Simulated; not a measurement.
# Si_Al (+1) in a 80-atom cell of Al2O3 (R-3c)

One charge state (+1) of a substitutional impurity in Al2O3 (R-3c), run in a cell of 80 host atoms with 1 Al taken out and 1 Si put in.

Program: an electronic-structure code. Level of theory: plane-wave PAW DFT, PBEsol; relaxation and single points of a defect supercell at fixed charge in a uniform background. Results are calculated unless marked as measured.

### Step 1. The starting structure

The cell holds 80 atoms: 31 Al, 1 Si and 48 O. Its edges and angles: a = 10.278 Å, b = 10.278 Å, c = 10.278 Å, α = 55.3°, β = 55.3°, γ = 55.3°. It derives from Al2O3 (space group R-3c). Nearest the centre at fractional (0.426, 0.426, 0.426): Si2 at 0.00 Å, O49 at 1.86 Å, O20 at 1.86 Å, O26 at 1.86 Å, O47 at 1.97 Å, O25 at 1.97 Å, O18 at 1.97 Å, Al1 at 2.66 Å. The cell carries charge +1.

Coordinates:

```xyz
80
Lattice="4.7733 2.7559 8.6752 -4.7733 2.7559 8.6752 0.0000 -5.5117 8.6752" Properties=species:S:1:pos:R:3 pbc="T T T"
Al    0.0000    0.0000    8.4317
Si    0.0000    0.0000   11.0876
Al    0.0000    0.0000    1.9253
Al    0.0000    0.0000    4.5811
O     0.9268   -1.3779    5.4220
O     1.6567    0.1137    7.5908
O    -1.6567   -0.1137    5.4220
O     0.7299    1.4916    5.4220
O    -0.7299   -1.4916    7.5908
O    -0.9268    1.3779    7.5908
Al    0.0000   -2.7559   12.7694
Al    0.0000   -2.7559   15.4252
Al    0.0000   -2.7559    6.2629
Al    0.0000   -2.7559    8.9188
O     0.9268   -4.1338    9.7597
O     1.6567   -2.6422   11.9285
O    -1.6567   -2.8696    9.7597
O     0.7299   -1.2642    9.7597
O    -0.7299   -4.2475   11.9285
O    -0.9268   -1.3779   11.9285
Al   -2.3867    1.3779   12.7694
Al   -2.3867    1.3779   15.4252
Al   -2.3867    1.3779    6.2629
Al   -2.3867    1.3779    8.9188
O    -1.4598    0.0000    9.7597
O    -0.7299    1.4916   11.9285
O    -4.0434    1.2642    9.7597
O    -1.6567    2.8696    9.7597
O    -3.1166   -0.1137   11.9285
O    -3.3135    2.7559   11.9285
Al   -2.3867   -1.3779   17.1070
Al   -2.3867   -1.3779   19.7628
Al   -2.3867   -1.3779   10.6005
Al   -2.3867   -1.3779   13.2564
O    -1.4598   -2.7559   14.0973
O    -0.7299   -1.2642   16.2661
O    -4.0434   -1.4916   14.0973
O    -1.6567    0.1137   14.0973
O    -3.1166   -2.8696   16.2661
O    -3.3135    0.0000   16.2661
Al    2.3867    1.3779   12.7694
Al    2.3867    1.3779   15.4252
Al    2.3867    1.3779    6.2629
Al    2.3867    1.3779    8.9188
O     3.3135    0.0000    9.7597
O     4.0434    1.4916   11.9285
O     0.7299    1.2642    9.7597
O     3.1166    2.8696    9.7597
O     1.6567   -0.1137   11.9285
O     1.4598    2.7559   11.9285
Al    2.3867   -1.3779   17.1070
Al    2.3867   -1.3779   19.7628
Al    2.3867   -1.3779   10.6005
Al    2.3867   -1.3779   13.2564
O     3.3135   -2.7559   14.0973
O     4.0434   -1.2642   16.2661
O     0.7299   -1.4916   14.0973
O     3.1166    0.1137   14.0973
O     1.6567   -2.8696   16.2661
O     1.4598    0.0000   16.2661
Al    0.0000    2.7559   17.1070
Al    0.0000    2.7559   19.7628
Al    0.0000    2.7559   10.6005
Al    0.0000    2.7559   13.2564
O     0.9268    1.3779   14.0973
O     1.6567    2.8696   16.2661
O    -1.6567    2.6422   14.0973
O     0.7299    4.2475   14.0973
O    -0.7299    1.2642   16.2661
O    -0.9268    4.1338   16.2661
Al    0.0000    0.0000   21.4446
Al    0.0000    0.0000   24.1004
Al    0.0000    0.0000   14.9382
Al    0.0000    0.0000   17.5940
O     0.9268   -1.3779   18.4349
O     1.6567    0.1137   20.6037
O    -1.6567   -0.1137   18.4349
O     0.7299    1.4916   18.4349
O    -0.7299   -1.4916   20.6037
O    -0.9268    1.3779   20.6037
```

Screening for the image-charge correction: ε∞ = (3.29, 3.29, 3.26), ε0 = (9.66, 9.66, 11.75), from a response run on this crystal (DFPT, PBEsol) at that run's own cell.

The cell's shortest repeat is 9.5 Å.

### Step 2. Relaxation, PBEsol

Random displacements of about 0.05 Å break the site symmetry at the start, so that the relaxation can reach a distorted minimum if there is one. Forces are taken at one point at (¼, ¼, ¼). The cell holds 1 electron fewer than the neutral one, with a uniform background that keeps it neutral on the whole.

qp1.relax/input.yaml

```yaml
crystal:
  lattice:
    - [2.38665266, 1.37793456, 4.33762254]
    - [-2.38665266, 1.37793456, 4.33762254]
    - [0.0, -2.75586912, 4.33762254]
  atoms:
    - { symbol: Al, position: [0.6479532, 0.6479532, 0.6479532] }
    - { symbol: Al, position: [0.8520468, 0.8520468, 0.8520468] }
    - { symbol: Al, position: [0.1479532, 0.1479532, 0.1479532] }
    - { symbol: Al, position: [0.3520468, 0.3520468, 0.3520468] }
    - { symbol: O, position: [0.44416831, 0.05583169, 0.75] }
    - { symbol: O, position: [0.94416831, 0.25, 0.55583169] }
    - { symbol: O, position: [0.05583169, 0.75, 0.44416831] }
    - { symbol: O, position: [0.75, 0.44416831, 0.05583169] }
    - { symbol: O, position: [0.25, 0.55583169, 0.94416831] }
    - { symbol: O, position: [0.55583169, 0.94416831, 0.25] }
  supercell: [2, 2, 2]
  defects: [{ substitution: { at: 1, symbol: Si } }]
total_charge: 1
basis:
  ecutwfc: 420
  xc_grid: 2
hamiltonian:
  xc: pbesol
  pseudopotentials: { kind: paw, paw: { folder: soft_1 }, xc_functional: pbe }
kpoints:
  mp_grid: { grid: [1, 1, 1], shift: [0.25, 0.25, 0.25] }
scf:
  occupations: { method: fixed }
  max_iter: 60
output:
  forces: true
  charged_corrections: { epsilon: [3.29, 3.29, 3.26], static_epsilon: [9.66, 9.66, 11.75] }
relax:
  f_tol: 0.02
  max_steps: 80
  random_displacement: { amplitude: 0.05, seed: 5255 }
checkpoint:
  write: "../qp1.relax.run"
  compress: false
  write_wavefunctions: true
  write_every: 100000
```

On the command line:

```console
$ dft run input.yaml --threads 4 --pin off --max-ram 7536MiB --backend cpu --events-out ev --progress --plain --runs-dir out
```

Numbers of over 12 decimals in the logs are rounded to 6 here.

The log of the run:

```text
[... repeated set-up lines and file paths are left out, and long positions are rounded to six places ...]
Engine: dft, aarch64-unknown-linux-gnu
Pseudopotentials: kind: paw
Pseudopotential: Al, paw, valence charge 3, recommended cutoff 420 eV (normal), soft_1/Al.paw
Pseudopotential: Si, paw, valence charge 4, recommended cutoff 420 eV (normal), soft_1/Si.paw
Pseudopotential: O, paw, valence charge 6, recommended cutoff 420 eV (normal), soft_1/O.paw
Functional definition: PBEsol
  exchange = pbesol_x
  correlation = pbesol_c
Crystal: 80 atoms, lattice volume = 684.717 Å³
Basis set: ecut = 420 eV, 13355 PW (Γ), exchange–correlation on 144×144×144 points (8 copies of the dense FFT grid, shifted against one another)
Bands: 272, of which v1, the nominal top of the filled ones, is band 192 counted from 1 (191 counted from 0)
Symmetry: 1 space group operations
k-points: 1
Non-local potential: Al, projectors of the file, l = 0: 2, l = 1: 2, l = 2: 1
Non-local potential: Si, projectors of the file, l = 0: 2, l = 1: 2, l = 2: 1
Non-local potential: O, projectors of the file, l = 0: 2, l = 1: 2, l = 2: 1
PAW form: soft (Blöchl's): semilocal exchange-correlation on the pseudo side does not see the compensation charge
PAW frozen core: Al, regenerated for the run's functional, and the local potential with it (the file was generated under x = pbe(κ = 0.804, μ = 0.219515), c = pbe(β = 0.066725))
PAW frozen core: Si, regenerated for the run's functional, and the local potential with it (the file was generated under x = pbe(κ = 0.804, μ = 0.219515), c = pbe(β = 0.066725))
PAW frozen core: O, regenerated for the run's functional, and the local potential with it (the file was generated under x = pbe(κ = 0.804, μ = 0.219515), c = pbe(β = 0.066725))
PAW one-centre angular grid: Al, 110 points (default); XC on 64 Gauss nodes
PAW one-centre angular grid: Si, 110 points (default); XC on 64 Gauss nodes
PAW one-centre angular grid: O, 110 points (default); XC on 64 Gauss nodes
Initial density: superposition of atomic densities (chi_scale 0.1, normalization cell, long waves kept (reshape's long-wave potential 0.04 eV rms))
Initial wavefunctions: pseudopotential atomic-orbital guess
Functional: x = pbesol(κ = 0.804, μ = 0.123457), c = pbesol(β = 0.046)
SCF iter   1: F=—  HF=-43963.554461 eV  |F-HF|=—  |Δ(HF+E_count)|=         —  Δρ=1.24e-1  dr2=1.01e2  ethr=3.10e-3  ⟨swp⟩=5.0  Hψ=826  notcnv=0  defer=78
preconditioner: auto → Resta (q_TF=auto, 2.478 Å⁻¹)  ε∞=3.3  [insulator: Δε(μ)=6.970 eV  Ē_g=18.338 eV  n_scr=174 (ndim 8)  ℏωp=27.8 eV  f_vac=0.000  ε∞_Penn≈3.3]
SCF iter   2: F=—  HF=-43935.984935 eV  |F-HF|=—  |Δ(HF+E_count)|=    2.76e1  Δρ=4.26e-2  dr2=6.38e0  ethr=3.10e-3  ⟨swp⟩=3.0  Hψ=480  notcnv=0  defer=78
SCF iter   3: F=—  HF=-43934.576216 eV  |F-HF|=—  |Δ(HF+E_count)|=    1.41e0  Δρ=2.13e-2  dr2=1.78e0  ethr=1.66e-3  ⟨swp⟩=2.0  Hψ=282  notcnv=0  defer=78
SCF iter   4: F=—  HF=-43934.259066 eV  |F-HF|=—  |Δ(HF+E_count)|=   3.17e-1  Δρ=1.76e-3  dr2=1.34e-2  ethr=4.63e-4  ⟨swp⟩=4.0  Hψ=387  notcnv=0  defer=78
SCF iter   5: F=—  HF=-43934.264799 eV  |F-HF|=—  |Δ(HF+E_count)|=   5.73e-3  Δρ=1.12e-3  dr2=5.89e-3  ethr=3.50e-6  ⟨swp⟩=2.0  Hψ=392  notcnv=0  defer=78
SCF iter   6: F=—  HF=-43934.264617 eV  |F-HF|=—  |Δ(HF+E_count)|=   1.82e-4  Δρ=2.18e-4  dr2=2.88e-4  ethr=1.53e-6  ⟨swp⟩=2.0  Hψ=451  notcnv=0  defer=78
SCF iter   7: F=—  HF=-43934.264749 eV  |F-HF|=—  |Δ(HF+E_count)|=   1.32e-4  Δρ=6.92e-5  dr2=2.95e-5  ethr=7.49e-8  ⟨swp⟩=2.0  Hψ=341  notcnv=0  defer=78
SCF iter   8: F=-43934.264750 eV  HF=-43934.264755 eV  |F-HF|=5.78e-6  |Δ(HF+E_count)|=   6.40e-6  Δρ=4.18e-5  dr2=8.80e-6  ethr=2.60e-9  ⟨swp⟩=4.0  Hψ=804  notcnv=0
SCF 1 converged in 8 iterations: F = -43934.264750 eV  dr2 = 8.80e-6
  greatest PAW one-centre occupation: 0.858 electrons in one spin orbital (limit 2), on the O atom at site 17 (counted from 0), in its partial waves of l = 0
relax step   1: F+E_penalty+E_count = -43934.26474961 eV  Δ(F+E_penalty+E_count) = +0.000e0 eV  max|allowed force component| = 2.373e0 eV/Å  Δτ_max = 0.0000 Å  (8 SCF iters, dr2 threshold 1.00e-5 eV, accepted)
[... the SCF cycles and remarks between the steps are left out from here to the last step ...]
relax step   2: F+E_penalty+E_count = -43935.77881930 eV  Δ(F+E_penalty+E_count) = -1.514e0 eV  max|allowed force component| = 1.467e0 eV/Å  Δτ_max = 0.0668 Å  (5 SCF iters, dr2 threshold 1.00e-4 eV, accepted)
relax step   3: F+E_penalty+E_count = -43936.76354095 eV  Δ(F+E_penalty+E_count) = -9.847e-1 eV  max|allowed force component| = 8.859e-2 eV/Å  Δτ_max = 0.0913 Å  (6 SCF iters, dr2 threshold 1.00e-4 eV, accepted)
relax step   4: F+E_penalty+E_count = -43936.76616516 eV  Δ(F+E_penalty+E_count) = -2.624e-3 eV  max|allowed force component| = 3.063e-2 eV/Å  Δτ_max = 0.0063 Å  (5 SCF iters, dr2 threshold 4.91e-7 eV, accepted)
SCF iter   1: F=—  HF=-43936.765824 eV  |F-HF|=—  |Δ(HF+E_count)|=         —  Δρ=7.78e-5  dr2=4.45e-5  ethr=1.17e-7  ⟨swp⟩=4.0  Hψ=532  notcnv=0  defer=78
SCF iter   2: F=—  HF=-43936.766283 eV  |F-HF|=—  |Δ(HF+E_count)|=   4.59e-4  Δρ=4.01e-5  dr2=1.29e-5  ethr=1.16e-8  ⟨swp⟩=2.0  Hψ=424  notcnv=0  defer=78
SCF iter   3: F=—  HF=-43936.766279 eV  |F-HF|=—  |Δ(HF+E_count)|=   3.94e-6  Δρ=1.63e-5  dr2=1.29e-6  ethr=3.37e-9  ⟨swp⟩=2.0  Hψ=340  notcnv=0  defer=78
SCF iter   4: F=—  HF=-43936.766278 eV  |F-HF|=—  |Δ(HF+E_count)|=   3.12e-7  Δρ=3.91e-6  dr2=1.04e-7  ethr=3.37e-10  ⟨swp⟩=2.0  Hψ=388  notcnv=0  defer=78
SCF iter   5: F=-43936.766278 eV  HF=-43936.766278 eV  |F-HF|=3.60e-9  |Δ(HF+E_count)|=   1.95e-8  Δρ=1.04e-6  dr2=6.14e-9  ethr=2.60e-11  ⟨swp⟩=4.0  Hψ=661  notcnv=0
SCF 5 converged in 5 iterations: F = -43936.766278 eV  dr2 = 6.14e-9
relax step   5: F+E_penalty+E_count = -43936.76627847 eV  Δ(F+E_penalty+E_count) = -1.133e-4 eV  max|allowed force component| = 1.540e-3 eV/Å  Δτ_max = 0.0016 Å  (5 SCF iters, accepted)
NSCF: frozen V_eff on 1 k-points
the band table was solved once a step of the walk had ended and its energy, with any forces and stress, was formed, with the checks that follow a solve (1422 applications of the Hamiltonian). They found nothing against the state; [...]
SCF converged after 5 iterations
Free energy (F): -43936.766278 eV
Harris-Foulkes:  -43936.766278 eV  (|F-HF|=3.60e-9)
Internal energy: -43936.766278 eV  (E = F + TS)
E sigma→0 (E₀):  -43936.766278 eV
Fermi energy:    7.496181 eV
--- Per-component energies (eV) ---
  E_band       = 452.153235
  E_kinetic    = 9090.685284
  E_local      = -15724.939439  (includes V_loc(G=0)·N_el)
  E_nonlocal   = 2832.686954
  E_hartree    = 5946.096862
  E_xc         = -4686.505417
  E_vxc        = -5417.696344  (∫ρ·V_xc dr)
  E_paw        = -22217.098387  (= ΣΔE_a)
  E_vpaw       = -2220.815504  (= ΣTr[D̂ρ^β])
  E_aug_tail   = 0.038039  (compensation charges beyond the density's cutoff)
  E_ewald      = -19180.048866
  E_core_change = 2.318691  (= ΣΔE_core)
  E_smearing   = -0.000000  (= −TS)
  E_closure    = 0.000000  (closes the sum)
  E_deformation_potential = 18.561829  (in the stress; not in F)
  Σ components = -43936.766278   (vs F -43936.766278, Δ=0.00e0)
--- Forces (eV/Å), atoms counted from 1 ---
  atom   1  Al     0.00017823     0.00005616    -0.00126380
  atom   2  Si    -0.00025576     0.00046854     0.00121322
  [... 15 atoms left out ...]
  atom  18  O      0.00032617    -0.00085341     0.00043335
  [... 1 atom left out ...]
  atom  20  O      0.00068611     0.00078858     0.00041545
  [... 4 atoms left out ...]
  atom  25  O     -0.00077213     0.00010050     0.00012821
  atom  26  O      0.00073758    -0.00102032     0.00019242
  [... 20 atoms left out ...]
  atom  47  O      0.00043184     0.00060712     0.00029156
  [... 1 atom left out ...]
  atom  49  O     -0.00079131    -0.00033581     0.00007584
  [... 3 atoms left out ...]
  atom  53  Al    -0.00043635     0.00024520     0.00088295
  [... 9 atoms left out ...]
  atom  63  Al     0.00013410    -0.00017771     0.00057028
  [... 17 atoms left out ...]
  max |Σ_I F_I| component: 1.70e-6 eV/Å
--- Charged-cell corrections in eV (Makov–Payne, q = +1.000 e, ε = [9.660, 9.660, 11.750]) ---
  F (periodic)     = -43936.766278  (uncorrected; the corrections below are reported, never added to it)
  E_corr1          = +0.228800  (monopole, q²α_M/2ε̄L, of the cell on which ε is isotropic)
  F Makov-Payne    = -43936.537479  (F + E_corr1; no measured alignment; for a localised charge, not one spread in a band: unchecked)
  no potential alignment in this run, which stands beside a crystal: run the host's input off dft write-host-input, and read the two finished runs by dft place-levels (neither reads a slab, a wire or a sheet, whose cell leaves a vacuum)
--- Band table (eV) ---
  k-point 0: bands = ["-11.7671", "-11.1761", "-10.8113", "-10.5798", [... 264 left out ...] "20.4884", "20.5324", "20.5519", "20.6247"]
--- Relaxed structure (5 steps of the walk, 5 accepted, 0 SCFs on fresh bases) ---
  F+E_penalty+E_count = -43936.76627847 eV   max|allowed force component| = 1.540e-3 eV/Å
  atoms:
    - { symbol: Al, position: [0.322026, 0.322033, 0.322145] }
    - { symbol: Si, position: [0.424124, 0.424125, 0.424243] }
    [... 15 atoms left out ...]
    - { symbol: O, position: [0.376235, 0.228847, 0.525194] }
    [... 1 atom left out ...]
    - { symbol: O, position: [0.288064, 0.467043, 0.614418] }
    [... 4 atoms left out ...]
    - { symbol: O, position: [0.228843, 0.525082, 0.376352] }
    - { symbol: O, position: [0.467037, 0.614307, 0.288182] }
    [... 20 atoms left out ...]
    - { symbol: O, position: [0.525078, 0.376238, 0.228961] }
    [... 1 atom left out ...]
    - { symbol: O, position: [0.614301, 0.288073, 0.467155] }
    [... 3 atoms left out ...]
    - { symbol: Al, position: [0.575040, 0.072006, 0.575628] }
    [... 9 atoms left out ...]
    - { symbol: Al, position: [0.575508, 0.575044, 0.072125] }
    [... 17 atoms left out ...]
```

Run time: 70 s. Hardware: 4 threads of Arm Neoverse N1, shared host; peak memory 1.4 GiB.

The steps of the relaxation:

```csv
step,energy less that of the first step (eV),largest force component (eV/Å)
1,0.0000,2.3733
2,-1.5141,1.4668
3,-2.4988,0.0886
4,-2.5014,0.0306
5,-2.5015,0.0015
```

The atoms that moved most (Å, from the sites as typed, ahead of the random displacement, the mean shift of all atoms taken out):

```csv
atom,dx,dy,dz,length
O49,-0.100,0.026,-0.053,0.116
O20,0.073,0.073,-0.053,0.116
O26,0.027,-0.099,-0.053,0.116
O25,0.046,0.004,0.040,0.061
O47,-0.019,-0.042,0.040,0.061
O18,-0.026,0.038,0.040,0.061
Al1,0.000,0.000,-0.055,0.055
Si2,0.000,0.000,-0.054,0.054
```

The largest force component ends at 0.0015 eV/Å, within the tolerance of 0.02 eV/Å. The energy fell by 2.50 eV, counted from the randomly displaced start.

Neighbours of Si2 at the end:

```csv
atom,distance (Å)
O49,1.772
O20,1.772
O26,1.772
O18,1.877
O47,1.877
O25,1.877
Al1,2.657
Al63,2.807
Al53,2.807
Al33,2.807
```

[end of part 1 of 2]

[Logs are printed without paths, hosts, clocks, repeated set-up lines and the standing remarks that a program may print on its own settings, such as how far it seeks lower states.]

[Hosts, paths, dates, database ids (printed as entryN), source tags and the programs' standing remarks are cut or masked in the printed files.]

[A defect's name tells the site on which it was built; relaxed atoms can leave that site.]

[For some hosts the program warned that the k-mesh of the response run may be too coarse for force constants and the static dielectric constant; such warnings are not shown here.]
